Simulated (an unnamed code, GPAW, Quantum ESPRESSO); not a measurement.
# Bands by layer and vacuum level of monolayer H-TaS2, part 6 of 8

How far below the vacuum do the levels of monolayer H-TaS2 lie, and where along the normal do they sit? The plain 1×1 cell leaves out the charge-density wave that the real sheet forms. Spin–orbit coupling is left out of the bands unless a step names it.

unnamed code, Quantum ESPRESSO 7.5 and GPAW 26.7.0; DFT, LDA, plane-wave PAW, default files, scalar-relativistic (the session's first sound run).

So far, work function, upper face (eV): step 3 (relaxing the atoms, LDA) 6.22; step 4 (bands by layer, LDA) 6.22; step 6 (Quantum ESPRESSO: planar potential) 6.23.

## (8) Quantum ESPRESSO: bands

Level of this step: DFT, LDA, plane waves, ultrasoft GBRV pseudopotentials, scalar-relativistic (Quantum ESPRESSO).

The bands are solved at chosen points on the fixed potential, and their plane-wave coefficients give each state's share by layer.

bands.in reads:

```
&control
  calculation = 'bands'
  prefix = 'pes'
  outdir = './tmp'
  pseudo_dir = './pp'
  verbosity = 'high'
/
&system
  ibrav = 0
  nat = 3
  ntyp = 2
  ecutwfc = 40.0
  ecutrho = 200.0
  occupations = 'smearing'
  nbnd = 21
  smearing = 'fd'
  degauss = 0.00367
  nspin = 2
  starting_magnetization(2) = -0.046
/
&electrons
  conv_thr = 3e-09
  mixing_beta = 0.3
  electron_maxstep = 120
  mixing_mode = 'local-TF'
  diago_full_acc = .true.
/
ATOMIC_SPECIES
S 32.0600 s_lda_v1.4.uspp.F.UPF
Ta 180.9479 ta_lda_v1.uspp.F.UPF
CELL_PARAMETERS angstrom
 3.337626032 0.000000000 0.000000000
 -1.668813016 2.890468932 0.000000000
 0.000000000 0.000000000 18.101412791
ATOMIC_POSITIONS crystal
S -0.000000000 -0.000000000 0.584164559
Ta 0.333333333 0.666666667 0.500017388
S -0.000000000 -0.000000000 0.415863343
K_POINTS crystal
48
 0.33333333 0.33333333 0.00000000 1
 0.31666667 0.31666667 0.00000000 1
 0.30000000 0.30000000 0.00000000 1
 0.28333333 0.28333333 0.00000000 1
 0.26666667 0.26666667 0.00000000 1
 0.25000000 0.25000000 0.00000000 1
 ! [... 40 more points ...]
 0.36666667 0.26666667 0.00000000 1
 0.35000000 0.30000000 0.00000000 1
```

The run is started by

```
> OMP_NUM_THREADS=1 mpirun -n 8 pw.x -nk 8 -in bands.in > bands.out
```

What it wrote:

```text
[banner, memory and clock lines left out]
Program PWSCF v.7.5 starts

          URL

     Atomic positions and unit cell read from directory:
     ./tmp/pes.save/

     Message from routine setup:
     using ibrav=0 with symmetry is DISCOURAGED, use correct ibrav instead

     G-vector sticks info

     bravais-lattice index     =            0
     lattice parameter (alat)  =       6.3072  a.u.
     unit-cell volume          =    1178.4606 (a.u.)^3
     number of atoms/cell      =            3
     number of atomic types    =            2
     number of electrons       =        25.00
     number of Kohn-Sham states=           21
     kinetic-energy cutoff     =      40.0000  Ry
     charge density cutoff     =     200.0000  Ry
     Exchange-correlation= SLA  PZ   NOGX NOGC
                           (   1   1   0   0   0   0   0)

     celldm(1)=   6.307199  celldm(2)=   0.000000  celldm(3)=   0.000000
     celldm(4)=   0.000000  celldm(5)=   0.000000  celldm(6)=   0.000000

     crystal axes: (cart. coord. in units of alat)
               a(1) = (   1.000000   0.000000   0.000000 )
               a(2) = (  -0.500000   0.866025   0.000000 )
               a(3) = (   0.000000   0.000000   5.423439 )

     reciprocal axes: (cart. coord. in units 2 pi/alat)
               b(1) = (  1.000000  0.577350 -0.000000 )
               b(2) = (  0.000000  1.154701  0.000000 )
               b(3) = (  0.000000 -0.000000  0.184385 )

     PseudoPot. # 1 for S  read from file:
     ./pp/s_lda_v1.4.uspp.F.UPF
     Pseudo is Ultrasoft + core correction, Zval =  6.0
     Generated by new atomic code, or converted to UPF format
     Using radial grid of  907 points,  6 beta functions with:
                l(1) =   0
                l(2) =   0
                l(3) =   1
                l(4) =   1
                l(5) =   2
                l(6) =   2
     Q(r) pseudized with  8 coefficients,  rinner =    1.300   1.300   1.300
                                                       1.300   1.300

     PseudoPot. # 2 for Ta read from file:
     ./pp/ta_lda_v1.uspp.F.UPF
     Pseudo is Ultrasoft + core correction, Zval = 13.0
     Generated by new atomic code, or converted to UPF format
     Using radial grid of  921 points,  7 beta functions with:
                l(1) =   0
                l(2) =   0
                l(3) =   1
                l(4) =   1
                l(5) =   2
                l(6) =   2
                l(7) =   3
     Q(r) pseudized with  6 coefficients,  rinner =    1.300   1.300   1.300
                                                       1.300   1.300   1.300
                                                       1.300

     atomic species   valence    mass     pseudopotential
     S                 6.00    32.06000     S ( 1.00)
     Ta               13.00   180.94790     Ta( 1.00)

     Starting magnetic structure
     atomic species   magnetization
     S               0.000
     Ta             -0.046

      6 Sym. Ops. (no inversion) found

                                    s                        frac. trans.

      isym =  1     identity

 cryst.   s( 1) = (     1          0          0      )
                  (     0          1          0      )
                  (     0          0          1      )

 cart.    s( 1) = (  1.0000000 -0.0000000  0.0000000 )
                  (  0.0000000  1.0000000  0.0000000 )
                  (  0.0000000  0.0000000  1.0000000 )

      isym =  2     120 deg rotation - cryst. axis [0,0,1]

 cryst.   s( 2) = (     0          1          0      )
                  (    -1         -1          0      )
                  (     0          0          1      )

 cart.    s( 2) = ( -0.5000000 -0.8660254  0.0000000 )
                  (  0.8660254 -0.5000000  0.0000000 )
                  (  0.0000000  0.0000000  1.0000000 )

      isym =  3     120 deg rotation - cryst. axis [0,0,-1]

 cryst.   s( 3) = (    -1         -1          0      )
                  (     1          0          0      )
                  (     0          0          1      )

 cart.    s( 3) = ( -0.5000000  0.8660254  0.0000000 )
                  ( -0.8660254 -0.5000000  0.0000000 )
                  (  0.0000000  0.0000000  1.0000000 )

      isym =  4     inv. 180 deg rotation - cart. axis [1,0,0]

 cryst.   s( 4) = (    -1          0          0      )
                  (     1          1          0      )
                  (     0          0          1      )

 cart.    s( 4) = ( -1.0000000 -0.0000000  0.0000000 )
                  (  0.0000000  1.0000000  0.0000000 )
                  (  0.0000000  0.0000000  1.0000000 )

      isym =  5     inv. 180 deg rotation - cryst. axis [0,1,0]

 cryst.   s( 5) = (     1          1          0      )
                  (     0         -1          0      )
                  (     0          0          1      )

 cart.    s( 5) = (  0.5000000  0.8660254  0.0000000 )
                  (  0.8660254 -0.5000000  0.0000000 )
                  (  0.0000000  0.0000000  1.0000000 )

      isym =  6     inv. 180 deg rotation - cryst. axis [1,1,0]

 cryst.   s( 6) = (     0         -1          0      )
                  (    -1          0          0      )
                  (     0          0          1      )

 cart.    s( 6) = (  0.5000000 -0.8660254  0.0000000 )
                  ( -0.8660254 -0.5000000  0.0000000 )
                  (  0.0000000  0.0000000  1.0000000 )

   Cartesian axes

     site n.     atom                  positions (alat units)
         1        S      tau(   1) = (   0.0000000   0.0000000   3.1681811  )
         2        Ta     tau(   2) = (  -0.0000000   0.5773503   2.7118140  )
         3        S      tau(   3) = (   0.0000000   0.0000000   2.2554097  )

   Crystallographic axes

     site n.     atom                  positions (cryst. coord.)
         1        S      tau(   1) = (  0.0000000  0.0000000  0.5841646  )
         2        Ta     tau(   2) = (  0.3333333  0.6666667  0.5000174  )
         3        S      tau(   3) = (  0.0000000  0.0000000  0.4158633  )

     number of k points=    48  Fermi-Dirac smearing, width (Ry)=  0.0037
                       cart. coord. in units 2pi/alat
        k(    1) = (   0.3333333   0.5773503   0.0000000), wk =   0.0208333
        k(    2) = (   0.3166667   0.5484828   0.0000000), wk =   0.0208333
        k(    3) = (   0.3000000   0.5196152   0.0000000), wk =   0.0208333
        k(    4) = (   0.2833333   0.4907477   0.0000000), wk =   0.0208333
        k(    5) = (   0.2666667   0.4618802   0.0000000), wk =   0.0208333
        k(    6) = (   0.2500000   0.4330127   0.0000000), wk =   0.0208333
        k(    7) = (   0.2333333   0.4041452   0.0000000), wk =   0.0208333
[...]
k(   13) = (   0.1333333   0.2309401   0.0000000), wk =   0.0208333
        k(   14) = (   0.1166667   0.2020726   0.0000000), wk =   0.0208333
        k(   15) = (   0.1000000   0.1732051   0.0000000), wk =   0.0208333
        k(   16) = (   0.0833333   0.1443376   0.0000000), wk =   0.0208333
[...]
cryst. coord.
[...]
k(   41) = (   0.4666667   0.0666667   0.0000000), wk =   0.0208333
        k(   42) = (   0.4500000   0.1000000   0.0000000), wk =   0.0208333
        k(   43) = (   0.4333333   0.1333333   0.0000000), wk =   0.0208333
        k(   44) = (   0.4166667   0.1666667   0.0000000), wk =   0.0208333
        k(   45) = (   0.4000000   0.2000000   0.0000000), wk =   0.0208333
        k(   46) = (   0.3833333   0.2333333   0.0000000), wk =   0.0208333
        k(   47) = (   0.3666667   0.2666667   0.0000000), wk =   0.0208333
        k(   48) = (   0.3500000   0.3000000   0.0000000), wk =   0.0208333

     Dense  grid:    56283 G-vectors     FFT dimensions: (  30,  30, 160)

     Smooth grid:    40313 G-vectors     FFT dimensions: (  25,  25, 144)

     Generating pointlists ...
     new r_m :   0.3036 (alat units)  1.9147 (a.u.) for type    1
     new r_m :   0.3036 (alat units)  1.9147 (a.u.) for type    2

     The potential is recalculated from file :
     ./tmp/pes.save/charge-density

     negative rho (up, down):  4.664E-02 4.664E-02
     Starting wfcs are   21 randomized atomic wfcs

     Band Structure Calculation
     Davidson diagonalization with overlap

     Computing kpt #:     1  of    12 on this pool

     Computing kpt #:     2  of    12 on this pool

     Computing kpt #:     3  of    12 on this pool

     Computing kpt #:     4  of    12 on this pool

     Computing kpt #:     5  of    12 on this pool

     Computing kpt #:     6  of    12 on this pool

     Computing kpt #:     7  of    12 on this pool

     Computing kpt #:     8  of    12 on this pool

     Computing kpt #:     9  of    12 on this pool

     Computing kpt #:    10  of    12 on this pool

     Computing kpt #:    11  of    12 on this pool

     Computing kpt #:    12  of    12 on this pool

     ethr =  1.20E-11,  avg # of iterations = 66.3

     End of band structure calculation

 ------ SPIN UP ------------

          k = 0.3333 0.5774 0.0000 (  4950 PWs)   bands (ev):

   -68.9550 -35.5900 -35.5503 -35.4121 -13.1042 -12.8262  -6.0699  -5.7816
    -4.9670  -4.4961  -3.7022  -2.6298  -0.3906   1.1341   3.3432   3.7974
     4.8524   6.0991   6.1151   8.1303   9.2103

          k = 0.3167 0.5485 0.0000 (  4984 PWs)   bands (ev):

   -68.9551 -35.5945 -35.5447 -35.4125 -13.1134 -12.8294  -6.0527  -5.8322
    -4.9106  -4.4815  -3.7161  -2.6138  -0.4361   1.1982   3.3475   3.7452
     4.8264   5.9613   6.3052   8.1038   9.0701

          k = 0.3000 0.5196 0.0000 (  4992 PWs)   bands (ev):

   -68.9553 -35.6019 -35.5323 -35.4132 -13.1432 -12.8394  -5.9999  -5.9365
    -4.7986  -4.4295  -3.7544  -2.5668  -0.5545   1.3704   3.3505   3.5894
     4.7647   5.9242   6.4999   8.0103   8.7490

          k = 0.2833 0.4907 0.0000 (  5016 PWs)   bands (ev):

   -68.9556 -35.6076 -35.5177 -35.4148 -13.1954 -12.8562  -6.0374  -5.9112
    -4.7225  -4.3092  -3.8078  -2.4954  -0.7071   1.6027   3.3356   3.3574
     4.6919   5.9618   6.7026   7.8568   8.3865

          k = 0.2667 0.4619 0.0000 (  5018 PWs)   bands (ev):

   -68.9561 -35.6097 -35.5023 -35.4168 -13.2709 -12.8796  -6.1087  -5.7871
    -4.7120  -4.1237  -3.8652  -2.4084  -0.8611   1.8452   3.0928   3.2887
     4.6269   6.0318   6.9189   7.6658   8.0493

          k = 0.2500 0.4330 0.0000 (  5038 PWs)   bands (ev):

   -68.9567 -35.6078 -35.4870 -35.4198 -13.3690 -12.9089  -6.1403  -5.6294
    -4.7477  -3.9165  -3.9112  -2.3146  -0.9966   2.0474   2.8419   3.2035
     4.5744   6.1113   7.1040   7.4497   7.8044

          k = 0.2333 0.4041 0.0000 (  5028 PWs)   bands (ev):

   -68.9575 -35.6014 -35.4718 -35.4230 -13.4875 -12.9431  -6.1296  -5.4409
    -4.8174  -3.9538  -3.6969  -2.2206  -1.1017   2.1432   2.6652   3.0851
     4.5244   6.1984   7.0918   7.2106   7.7577

          k = 0.2167 0.3753 0.0000 (  5024 PWs)   bands (ev):

   -68.9584 -35.5908 -35.4571 -35.4270 -13.6233 -12.9812  -6.0781  -5.2255
    -4.9147  -3.9710  -3.4974  -2.1321  -1.1695   2.0875   2.6079   2.9450
     4.4585   6.2811   6.9207   6.9535   7.6088

          k = 0.2000 0.3464 0.0000 (  5024 PWs)   bands (ev):

[...]
4.3599   6.2780   6.6898   6.8216   7.3208

          k = 0.1833 0.3175 0.0000 (  5030 PWs)   bands (ev):

[...]
4.2201   6.1160   6.4303   6.8938   7.0241

          k = 0.1667 0.2887 0.0000 (  5053 PWs)   bands (ev):

[...]
4.0390   5.8852   6.1819   6.7321   7.0243

          k = 0.1500 0.2598 0.0000 (  5051 PWs)   bands (ev):

[...]
3.8236   5.6434   5.9480   6.4418   7.0686

          k = 0.1333 0.2309 0.0000 (  5043 PWs)   bands (ev):

[...]
3.5844   5.4051   5.7313   6.1376   6.8828

          k = 0.1167 0.2021 0.0000 (  5055 PWs)   bands (ev):

[...]
3.3334   5.1691   5.5339   5.8058   6.5791

          k = 0.1000 0.1732 0.0000 (  5069 PWs)   bands (ev):

[...]
3.0832   4.9197   5.3580   5.4625   6.3038

          k = 0.0833 0.1443 0.0000 (  5067 PWs)   bands (ev):

[...]
2.8459   4.6281   5.1658   5.2051   6.0838

[...]
------ SPIN DOWN ----------

[...]
k = 0.4667 0.3464 0.0000 (  5020 PWs)   bands (ev):

[...]
4.2086   4.4227   7.1358   7.2089   8.2833

          k = 0.4500 0.3753 0.0000 (  5024 PWs)   bands (ev):

[...]
4.0578   4.5854   7.3735   7.4293   8.2658

          k = 0.4333 0.4041 0.0000 (  5018 PWs)   bands (ev):

[...]
3.9871   4.7851   7.5887   7.7772   8.2370

          k = 0.4167 0.4330 0.0000 (  5014 PWs)   bands (ev):

[...]
4.1422   5.0051   7.7262   8.0222   8.1526

          k = 0.4000 0.4619 0.0000 (  5008 PWs)   bands (ev):

   -68.9556 -35.6283 -35.4944 -35.4150 -13.2018 -12.8648  -6.3028  -5.8431
    -4.7666  -3.8626  -3.8568  -2.4865  -0.7769   1.7706   3.3548   3.5393
     4.3552   5.2331   7.4273   8.1549   8.2407

          k = 0.3833 0.4907 0.0000 (  4988 PWs)   bands (ev):

   -68.9554 -35.6171 -35.5124 -35.4138 -13.1651 -12.8498  -6.1386  -5.9346
    -4.7687  -4.1574  -3.8017  -2.5321  -0.6564   1.5531   3.4455   3.5058
     4.5582   5.4612   7.0491   8.1209   8.5478

          k = 0.3667 0.5196 0.0000 (  5006 PWs)   bands (ev):

   -68.9552 -35.6055 -35.5300 -35.4131 -13.1339 -12.8375  -6.0068  -5.9745
    -4.8140  -4.3750  -3.7518  -2.5788  -0.5341   1.3498   3.3835   3.6461
     4.7202   5.6847   6.6826   8.1080   8.8461

          k = 0.3500 0.5485 0.0000 (  4974 PWs)   bands (ev):

   -68.9550 -35.5950 -35.5441 -35.4124 -13.1123 -12.8291  -6.0535  -5.8383
    -4.9109  -4.4750  -3.7157  -2.6154  -0.4328   1.1950   3.3517   3.7538
     4.8205   5.9005   6.3577   8.1182   9.0946

     XML data file, pseudopotentials, collected wavefunctions

```

Hardware: 8 MPI ranks of Intel Xeon at 2.60GHz (Ice Lake), shared host.

A(k,E), total, spin up over k along the path and E. Zero: Fermi level.

Ten even steps from '_' (0.02 eV⁻¹) to '@' (3.44 eV⁻¹), each cell a mean:
```
--::____________________________________________________::--
____________________________________________________________
__________________..::------::..____________________________
--::____________::--::......::--::______________________::--
..::--::..__..--::..____________::--..____________..----::..
____..--====--..__________________..----::----====--::______
________..::::--::::....____..........::::::::....__________
____..--====--::::--==++++++====--==============--::....____
====--::..__......::==%%@@%%++--....::++****++++**==--======
....____..--====++****--::--++++##**==::....____..--::......
--::::::==----++####++**##**++##++====--::..______..==::::--
----**##++====++--::====--====::----..::--==========++##==--
==++++::..::==::::--..______..--::::==::....::::::::::--++==
++==--==++**::::--..____________----::**##++==============++
::....--==--==--__________________::--::::========--......::
******==::--====::______________..--==::____......::==++****
----------..__..::----......::----....----..______..--====--
____________________..------::__________..--==--==--::______
______________________________________________....__________
____________________________________________________________
____________________________________________________________
____________________________________________________________
```
Columns: k along the path (Å⁻¹) from 0 to 2.97; rows upwards: E (eV) from -7.7 to 2.34.

Peaks of A(k,E) at the labelled points: for each region the eleven nearest the zero at most, each over 6 % of that point's highest, and the highest may be left out; weight and spread sum the levels within three half widths or 0.3 eV, so near peaks share levels. Peaks of the spectral function, the first 40 of 54 rows:

| point | weight on | E (eV) | A (1/eV) | weight near the peak | rms spread of levels (eV) |
| --- | --- | --- | --- | --- | --- |
| K | total | -5 | 5.33 | 4 | 0.144 |
| K | total | -4.74 | 5.41 | 4 | 0.144 |
| K | total | -3.9 | 4.932 | 2 | 0 |
| K | total | -3.44 | 4.915 | 2 | 0 |
| K | total | -2.64 | 4.579 | 2 | 0 |
| K | total | -1.58 | 4.4 | 2 | 0 |
| K | total | 0.66 | 4.316 | 2 | 0 |
| K | total | 2.2 | 4.295 | 2 | 0 |
| K | top | -5 | 1.337 | 1.055 | 0.144 |
| K | top | -4.74 | 1.498 | 1.055 | 0.144 |
| K | top | -3.9 | 1.304 | 0.525 | 0 |
| K | top | -3.44 | 1.339 | 0.541 | 0 |
| K | top | -2.64 | 1.664 | 0.742 | 0 |
| K | top | -1.58 | 1.299 | 0.591 | 0 |
| K | top | 0.66 | 0.435 | 0.199 | 0 |
| K | top | 2.2 | 0.216 | 0.097 | 0 |
| K | middle | -5 | 0.594 | 0.419 | 0.144 |
| K | middle | -4.74 | 0.565 | 0.419 | 0.144 |
| K | middle | -3.9 | 0.883 | 0.349 | 0 |
| K | middle | -3.44 | 1.286 | 0.563 | 0 |
| K | middle | -2.66 | 0.237 | 0.078 | 0 |
| K | middle | -1.58 | 0.51 | 0.227 | 0 |
| K | middle | 0.66 | 2.581 | 1.207 | 0 |
| K | middle | 2.2 | 2.287 | 1.067 | 0 |
| Γ | total | -5.54 | 4.271 | 2 | 0 |
| Γ | total | -2.6 | 8.699 | 4 | 0 |
| Γ | total | -1.38 | 12.77 | 6 | 0.015 |
| Γ | total | 1.18 | 4.366 | 2 | 0 |
| Γ | top | -5.54 | 1.032 | 0.484 | 0 |
| Γ | top | -2.6 | 1.297 | 0.586 | 0 |
| Γ | top | -1.38 | 3.231 | 1.526 | 0.015 |
| Γ | top | 1.18 | 0.907 | 0.414 | 0 |
| Γ | middle | -5.54 | 1.474 | 0.692 | 0 |
| Γ | middle | -2.6 | 3.382 | 1.581 | 0 |
| Γ | middle | -1.38 | 1.46 | 0.664 | 0.012 |
| Γ | middle | 1.18 | 0.981 | 0.449 | 0 |
| M | total | -5.78 | 4.326 | 2 | 0 |
| M | total | -4.32 | 4.67 | 2 | 0 |
| M | total | -3.8 | 4.756 | 2 | 0 |
| M | total | -2.98 | 4.524 | 2 | 0 |

Levels are drawn here with a half width of 0.15 eV, so heights of A(k,E) don't compare between steps with other widths.

[end of part 6 of 8]

[Logs are printed without paths, hosts, clocks, repeated set-up lines and the standing remarks that a program may print on its own settings, such as how far it seeks lower states.]

[Hosts, paths, dates, database ids (printed as entryN), source tags and the programs' standing remarks are cut or masked in the printed files.]

[Maps of the electrostatic potential energy from the unnamed code leave out the sawtooth potential of an applied field or a dipole correction, so their vacuum need not be flat; work functions include it.]
